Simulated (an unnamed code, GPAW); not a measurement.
**Polarisability and absorbance of two-dimensional MgBr2 (model structure)**

A sheet has no bulk dielectric constant, so the results for MgBr2 (model structure) are given per area. The structure is a model built here, which may or may not match a known phase. The cell is first relaxed with the unnamed code.

Calculated with GPAW 26.7.0; DFT, PBE, plane-wave PAW (GPAW data sets), scalar-relativistic, RPA, optical limit.

**1. Set-up**

The cell holds 3 atoms: 2 Br and 1 Mg. Its edges and angles: a = 3.893 Å, b = 3.893 Å, c = 29.846 Å, α = 90.0°, β = 90.0°, γ = 60.0°. All Mn replaced by Mg in a single layer of MnBr2. Vacuum lies along c. The height across the vacuum is the one that the program set for its solve, not the one typed.

**2. Relaxation**

Spectra hang on bond lengths, so the cell is first brought to its minimum.

This step: DFT, PBE, plane-wave PAW, default files, scalar-relativistic, relaxation (unnamed code).

File input.yaml:

```yaml
crystal:
  lattice:
    - [3.8929017874, 2.9e-09, 0.0]
    - [1.9464508912, 3.3713518437, 0.0]
    - [0.0, 0.0, 19.00877751]
  atoms:
    - { symbol: Br, position: [0.6666666667, 0.6666666667, 0.42048234] }
    - { symbol: Br, position: [0.3333333333, 0.3333333333, 0.57951766] }
    - { symbol: Mg, position: [0.0, 0.0, 0.5] }
  periodic: [true, true, false]
kpoints:
  mp_grid: { grid: [7, 7, 1] }
scf:
  occupations: { method: fermi_dirac, width: 0.05 }
hamiltonian:
  xc: pbe
output:
  forces: true
  stress: true
relax:
  f_tol: 0.02
  max_steps: 50
  cell: {}
```

Started as:

```
dft run input.yaml --threads 1 --pin off --max-ram 4096MiB --backend cpu --events-out ev --progress --plain --runs-dir out
```

Numbers of over 12 decimals in the logs are rounded to 6 here.

The program printed:

```text
Warning: crystal.periodic: the lattice vector that does not repeat stood 0.000° off the slab's normal, 19.009 Å along it as the deck builds it. The run solves the slab on a vector along the normal, 29.846 Å long, with every atom where it was (on the deck's vector they left 15.99 Å outside them, and the widest stretch free of ions among them is 1.51 Å). A fractional position that the run reports is one of the run's ce [...]
crystal.periodic: the lattice vector that does not repeat stood 0.000° off the slab's normal, 19.009 Å along it as the deck builds it. The run solves the slab on a vector along the normal, 29.846 Å long, with every atom where it was (on the deck's vector they left 15.99 Å outside them, and the widest stretch free of ions among them is 1.51 Å). A fractional position that the run reports is one of the run's cell, which [...]
Engine: dft, aarch64-unknown-linux-gnu
Pseudopotentials: kind: paw
Pseudopotential: Br, paw, valence charge 7, recommended cutoff 420 eV (normal), Br.paw
Pseudopotential: Mg, paw, valence charge 10, recommended cutoff 420 eV (normal), Mg.paw
Functional definition: PBE
  parameter kappa = 0.804
  parameter beta = 0.066725
  exchange = pbe_x(kappa = kappa, mu = beta*pi^2/3)
  correlation = pbe_c(beta = beta)
Crystal: 3 atoms, lattice volume = 391.711 Å³
Basis set: ecut = 420 eV, 7791 PW (Γ), exchange–correlation on 54×54×400 points (8 copies of the dense FFT grid, shifted against one another)
Bands: 16, of which v1, the nominal top of the filled ones, is band 12 counted from 1 (11 counted from 0)
Symmetry: 12 space group operations
Space group: P-3m1 (ITA 164), of the structure as read, at distance tolerance 7.3e-5 Å
k-points: 8 of 49
Non-local potential: Br, projectors of the file, l = 0: 2, l = 1: 2, l = 2: 2
Non-local potential: Mg, projectors of the file, l = 0: 3, l = 1: 2, l = 2: 1
PAW form: soft (Blöchl's): semilocal exchange-correlation on the pseudo side does not see the compensation charge
PAW one-centre angular grid: Br, 110 points (default); XC on 64 Gauss nodes
PAW one-centre angular grid: Mg, 110 points (default); XC on 64 Gauss nodes
Initial density: superposition of atomic densities (neutral atoms: chi_scale 0, normalization atom), corrected by the library's trained network
Initial wavefunctions: pseudopotential atomic-orbital guess
Functional: x = pbe(κ = 0.804, μ = 0.219515), c = pbe(β = 0.066725)
SCF iter   1: F=—  HF=-7494.684468 eV  |F-HF|=—  |Δ(HF+E_count)|=         —  Δρ=3.11e-4  dr2=5.27e-4  ethr=1.77e-3  ⟨swp⟩=14.9  Hψ=1213  notcnv=0
preconditioner: auto → none  [insulator: Δε(μ)=4.730 eV  Ē_g=11.480 eV  σ=0.050 eV  W_gap=1.00  n_scr=16 (ndim 8)  ℏωp=7.5 eV  f_vac=0.766  D(μ)=0.00/eV (n_scr^D=0)  ε∞_Penn≈1.4]
SCF iter   2: F=—  HF=-7494.685840 eV  |F-HF|=—  |Δ(HF+E_count)|=   1.37e-3  Δρ=2.18e-4  dr2=5.00e-4  ethr=2.19e-6  ⟨swp⟩=4.4  Hψ=439  notcnv=0
SCF iter   3: F=—  HF=-7494.685772 eV  |F-HF|=—  |Δ(HF+E_count)|=   6.76e-5  Δρ=1.02e-4  dr2=3.16e-5  ethr=2.08e-6  ⟨swp⟩=2.0  Hψ=172  notcnv=0
SCF iter   4: F=—  HF=-7494.685831 eV  |F-HF|=—  |Δ(HF+E_count)|=   5.86e-5  Δρ=3.33e-5  dr2=5.82e-6  ethr=1.32e-7  ⟨swp⟩=3.2  Hψ=262  notcnv=0
SCF iter   5: F=—  HF=-7494.685835 eV  |F-HF|=—  |Δ(HF+E_count)|=   3.89e-6  Δρ=1.25e-5  dr2=3.61e-7  ethr=2.42e-8  ⟨swp⟩=2.2  Hψ=180  notcnv=0
SCF iter   6: F=-7494.685837 eV  HF=-7494.685837 eV  |F-HF|=5.01e-8  |Δ(HF+E_count)|=   1.69e-6  Δρ=3.12e-6  dr2=8.67e-8  ethr=4.17e-10  ⟨swp⟩=7.0  Hψ=592  notcnv=0
SCF 1 converged in 6 iterations: F = -7494.685837 eV  dr2 = 8.67e-8
  greatest PAW one-centre occupation: 1.000 electrons in one spin orbital (limit 2), on the Mg atom at site 2 (counted from 0), in its partial waves of l = 0
relax step   1: F+E_penalty+E_count = -7494.68583651 eV  Δ(F+E_penalty+E_count) = +0.000e0 eV  max|allowed force component| = 4.511e-2 eV/Å  Δτ_max = 0.0000 Å  P = -0.192 N/m  Ω = 391.711 Å³  fix = [c, alpha, beta]  reactions: c -0.000 N/m  (6 SCF iters, dr2 threshold 1.00e-7 eV, accepted)
Crystal: 3 atoms, lattice volume = 391.099 Å³
Basis set: ecut = 420 eV, 7767 PW (Γ), exchange–correlation on 54×54×400 points (8 copies of the dense FFT grid, shifted against one another)
Initial density: handed on by an earlier stage of this run
Initial wavefunctions: those handed on with the density
iter 1 solved again at ethr=1.85e-6 eV; its pass at ethr=3.10e-3 eV (dr2=4.44e-4 eV) is discarded
SCF iter   1: F=—  HF=-7494.686223 eV  |F-HF|=—  |Δ(HF+E_count)|=         —  Δρ=2.14e-4  dr2=4.87e-4  ethr=1.85e-6  ⟨swp⟩=3.8  Hψ=1034  notcnv=0
preconditioner: auto → none  [insulator: Δε(μ)=4.776 eV  Ē_g=11.515 eV  σ=0.050 eV  W_gap=1.00  n_scr=16 (ndim 8)  ℏωp=7.5 eV  f_vac=0.768  D(μ)=0.00/eV (n_scr^D=0)  ε∞_Penn≈1.4]
SCF iter   2: F=—  HF=-7494.686116 eV  |F-HF|=—  |Δ(HF+E_count)|=   1.07e-4  Δρ=1.04e-4  dr2=1.10e-4  ethr=1.85e-6  ⟨swp⟩=2.1  Hψ=182  notcnv=0
SCF iter   3: F=—  HF=-7494.686065 eV  |F-HF|=—  |Δ(HF+E_count)|=   5.17e-5  Δρ=5.09e-5  dr2=9.19e-6  ethr=4.57e-7  ⟨swp⟩=2.4  Hψ=188  notcnv=0
SCF iter   4: F=—  HF=-7494.686063 eV  |F-HF|=—  |Δ(HF+E_count)|=   1.22e-6  Δρ=1.02e-5  dr2=2.88e-7  ethr=3.83e-8  ⟨swp⟩=2.5  Hψ=202  notcnv=0
SCF iter   5: F=-7494.686063 eV  HF=-7494.686063 eV  |F-HF|=1.68e-8  |Δ(HF+E_count)|=   9.27e-8  Δρ=2.02e-6  dr2=2.74e-8  ethr=5.30e-10  ⟨swp⟩=7.0  Hψ=604  notcnv=0
SCF 2 converged in 5 iterations: F = -7494.686063 eV  dr2 = 2.74e-8
relax step   2: F+E_penalty+E_count = -7494.68606336 eV  Δ(F+E_penalty+E_count) = -2.269e-4 eV  max|allowed force component| = 3.949e-2 eV/Å  Δτ_max = 0.0139 Å  P = -0.016 N/m  Ω = 391.099 Å³  energy of the carried Pulay correction = +7.539e-6 eV  fix = [c, alpha, beta]  reactions: c -0.000 N/m  (5 SCF iters, dr2 threshold 1.27e-7 eV, accepted)
Crystal: 3 atoms, lattice volume = 390.542 Å³
Basis set: ecut = 420 eV, 7743 PW (Γ), exchange–correlation on 54×54×400 points (8 copies of the dense FFT grid, shifted against one another)
iter 1 solved again at ethr=3.53e-7 eV; its pass at ethr=3.10e-3 eV (dr2=8.47e-5 eV) is discarded
SCF iter   1: F=—  HF=-7494.686456 eV  |F-HF|=—  |Δ(HF+E_count)|=         —  Δρ=1.10e-4  dr2=9.86e-5  ethr=3.53e-7  ⟨swp⟩=4.4  Hψ=1061  notcnv=0
preconditioner: auto → none  [insulator: Δε(μ)=4.767 eV  Ē_g=11.504 eV  σ=0.050 eV  W_gap=1.00  n_scr=16 (ndim 8)  ℏωp=7.5 eV  f_vac=0.767  D(μ)=0.00/eV (n_scr^D=0)  ε∞_Penn≈1.4]
SCF iter   2: F=—  HF=-7494.686429 eV  |F-HF|=—  |Δ(HF+E_count)|=   2.71e-5  Δρ=5.01e-5  dr2=2.00e-5  ethr=3.53e-7  ⟨swp⟩=2.0  Hψ=173  notcnv=0
SCF iter   3: F=—  HF=-7494.686425 eV  |F-HF|=—  |Δ(HF+E_count)|=   4.74e-6  Δρ=2.55e-5  dr2=2.89e-6  ethr=8.33e-8  ⟨swp⟩=2.4  Hψ=177  notcnv=0
SCF iter   4: F=—  HF=-7494.686424 eV  |F-HF|=—  |Δ(HF+E_count)|=   4.07e-7  Δρ=8.76e-6  dr2=2.60e-7  ethr=1.20e-8  ⟨swp⟩=3.0  Hψ=217  notcnv=0
SCF iter   5: F=-7494.686424 eV  HF=-7494.686424 eV  |F-HF|=2.42e-10  |Δ(HF+E_count)|=   1.16e-8  Δρ=1.64e-6  dr2=9.83e-9  ethr=4.06e-10  ⟨swp⟩=6.9  Hψ=559  notcnv=0
SCF 3 converged in 5 iterations: F = -7494.686424 eV  dr2 = 9.83e-9
relax step   3: F+E_penalty+E_count = -7494.68642423 eV  Δ(F+E_penalty+E_count) = -3.609e-4 eV  max|allowed force component| = 1.986e-3 eV/Å  Δτ_max = 0.0076 Å  P = -0.050 N/m  Ω = 390.542 Å³  energy of the carried Pulay correction = +1.441e-5 eV  fix = [c, alpha, beta]  reactions: c -0.000 N/m  (5 SCF iters, dr2 threshold 9.75e-8 eV, accepted)
[...]
relax step   4: F+E_penalty+E_count = -7494.68647783 eV  Δ(F+E_penalty+E_count) = -5.361e-5 eV  max|allowed force component| = 2.027e-3 eV/Å  Δτ_max = 0.0017 Å  P = -0.026 N/m  Ω = 389.959 Å³  energy of the carried Pulay correction = +2.161e-5 eV  fix = [c, alpha, beta]  reactions: c -0.000 N/m  (5 SCF iters, dr2 threshold 3.74e-9 eV, accepted)
Initial wavefunctions: pseudopotential atomic-orbital guess (no wavefunctions were taken with the density)
iter 1 solved again at ethr=7.08e-6 eV; its pass at ethr=3.10e-3 eV (dr2=1.70e-3 eV) is discarded
SCF iter   1: F=—  HF=-7494.686464 eV  |F-HF|=—  |Δ(HF+E_count)|=         —  Δρ=2.57e-6  dr2=8.54e-9  ethr=7.08e-6  ⟨swp⟩=4.1  Hψ=1600  notcnv=0
eigensolver tolerance schedule: the retry pair's looser diagonalisation over-reported the residual by 199147.76 of it (diagonalisation noise at an unbounded share of the residual, at the tolerance the schedule requests for it); recorded, not acted on — ethr = c·dr2/N_el stays at c = 1.0e-1
preconditioner: auto → none  [insulator: Δε(μ)=4.765 eV  Ē_g=11.505 eV  σ=0.050 eV  W_gap=1.00  n_scr=16 (ndim 8)  ℏωp=7.5 eV  f_vac=0.767  D(μ)=0.00/eV (n_scr^D=0)  ε∞_Penn≈1.4]
SCF iter   2: F=—  HF=-7494.686451 eV  |F-HF|=—  |Δ(HF+E_count)|=   1.32e-5  Δρ=1.53e-6  dr2=5.15e-9  ethr=3.56e-11  ⟨swp⟩=7.1  Hψ=538  notcnv=0
SCF iter   3: F=—  HF=-7494.686451 eV  |F-HF|=—  |Δ(HF+E_count)|=  3.47e-10  Δρ=9.93e-7  dr2=1.14e-9  ethr=2.15e-11  ⟨swp⟩=2.4  Hψ=179  notcnv=0
SCF iter   4: F=—  HF=-7494.686451 eV  |F-HF|=—  |Δ(HF+E_count)|=  8.52e-10  Δρ=4.88e-7  dr2=3.90e-10  ethr=4.77e-12  ⟨swp⟩=2.4  Hψ=186  notcnv=0
SCF iter   5: F=—  HF=-7494.686451 eV  |F-HF|=—  |Δ(HF+E_count)|=  1.92e-10  Δρ=1.39e-7  dr2=2.57e-11  ethr=1.62e-12  ⟨swp⟩=2.4  Hψ=194  notcnv=0
SCF iter   6: F=-7494.686451 eV  HF=-7494.686451 eV  |F-HF|=4.55e-12  |Δ(HF+E_count)|=  4.64e-11  Δρ=2.89e-8  dr2=9.45e-13  ethr=1.00e-12  ⟨swp⟩=8.5  Hψ=717  notcnv=0
SCF 5 converged in 6 iterations: F = -7494.686451 eV  dr2 = 9.45e-13
relax step   5: F+E_penalty+E_count = -7494.68645096 eV  Δ(F+E_penalty+E_count) = +2.687e-5 eV  max|allowed force component| = 2.016e-3 eV/Å  Δτ_max = 0.0000 Å  P = -0.025 N/m  Ω = 389.959 Å³  fix = [c, alpha, beta]  reactions: c -0.000 N/m  stress off target by 2.55e-2 N/m on what of the cell is left free  SCF on the basis re-selected at this cell (its energy is not comparable with the rows above)  (6 SCF iters)
basis re-selected at this cell: Δ(F+E_penalty+E_count) = +2.687e-5 eV, ΔP = +0.000 N/m vs the last step (what re-selecting the basis moved, of the pressure what is left beyond the Pulay correction that the steps carried, after the strain that the cell walked since its last selection, with what the two solves' SCF thresholds leave and, on support functions, any second-order correction that the steps lacked; it is no m [...]
SCF converged after 6 iterations
Free energy (F): -7494.686451 eV
Harris-Foulkes:  -7494.686451 eV  (|F-HF|=4.55e-12)
Internal energy: -7494.686451 eV  (E = F + TS)
E sigma→0 (E₀):  -7494.686451 eV
Fermi energy:    -5.002847 eV
--- Per-component energies (eV) ---
  E_band       = -639.912180
  E_kinetic    = 343.233223
  E_local      = -26068.645714  (includes V_loc(G=0)·N_el)
  E_nonlocal   = 235.965959
  E_hartree    = 12573.532153
  E_xc         = -558.417832
  E_vxc        = -245.074960  (∫ρ·V_xc dr)
  E_paw        = -4786.294027  (= ΣΔE_a)
  E_vpaw       = -52.454982  (= ΣTr[D̂ρ^β])
  E_aug_tail   = -0.000007  (compensation charges beyond the density's cutoff)
  E_ewald      = 10765.939795
  E_smearing   = -0.000000  (= −TS)
  E_closure    = -0.000000  (closes the sum)
  Σ components = -7494.686451   (vs F -7494.686451, Δ=0.00e0)
--- Forces (eV/Å), atoms counted from 1 ---
  atom   1  Br    -0.00000000     0.00000000     0.00201620
  atom   2  Br     0.00000000    -0.00000000    -0.00201620
  atom   3  Mg     0.00000000    -0.00000000     0.00000000
  max |Σ_I F_I| component: 1.85e-17 eV/Å
--- 2D stress c σ (N/m, compression-positive) ---
       -0.025485      -0.000000      -0.000000
        0.000000      -0.025485      -0.000000
       -0.000000      -0.000000      -0.000000
  P = ½ c Tr σ = -0.0255 N/m
--- Relaxed structure (4 steps of the walk, 4 accepted, 1 SCFs on fresh bases) ---
  F+E_penalty+E_count = -7494.68645096 eV   max|allowed force component| = 2.016e-3 eV/Å   (the final SCF, on the basis selected at the relaxed cell)
  cell:  # Å, volume = 389.9590 Å³
    - [3.884187, 2.8868982601188226e-9, 0]
    - [1.942093, 3.363804, 0]
    - [0, 0, 29.846134]
  atoms:
    - { symbol: Br, position: [0.666667, 0.666667, 0.267956] }
    - { symbol: Br, position: [0.333333, 0.333333, 0.368936] }
    - { symbol: Mg, position: [0, 0, 0.318446] }
```

Wall time 23 s (1 thread of Arm Neoverse N1, shared host); peak memory 0.46 GiB.

With the open boundary the program solves in a cell lengthened to 29.8 Å along the normal; volumes below are of that cell.

The steps of the relaxation:

| step | energy less that of the first step (eV) | largest force component (eV/Å) | volume (Å³) |
| --- | --- | --- | --- |
| 1 | 0.0000 | 0.0451 | 391.71 |
| 2 | -0.0002 | 0.0395 | 391.10 |
| 3 | -0.0006 | 0.0020 | 390.54 |
| 4 | -0.0006 | 0.0020 | 389.96 |
| 5* | -0.0006 | 0.0020 | 389.96 |

Relaxation steps marked * repeat the geometry before them on a plane-wave basis chosen anew for their cell, so energy and pressure can jump there.

Forces are held to the 12 operations that the run works with; a distortion that breaks them can't arise in this run.

| cell as run | before | after | change |
| --- | --- | --- | --- |
| a (Å) | 3.893 | 3.884 | -0.2 % |
| b (Å) | 3.893 | 3.884 | -0.2 % |

Final coordinates:

```xyz
3
Lattice="3.8842 0.0000 0.0000 1.9421 3.3638 0.0000 0.0000 0.0000 29.8461" Properties=species:S:1:pos:R:3
Br    3.8842    2.2425    7.9974
Br    1.9421    1.1213   11.0113
Mg    0.0000    0.0000    9.5044
```

The relaxation ends with a largest force component of 0.0020 eV/Å.

(Continued in part 2 of 2.)

[Machine, clock and banner lines and Python warnings are left out of the logs.]

[Logs are printed without paths, hosts, clocks, repeated set-up lines and the standing remarks that a program may print on its own settings, such as how far it seeks lower states.]

[Hosts, paths, dates, database ids (printed as entryN), source tags and the programs' standing remarks are cut or masked in the printed files.]
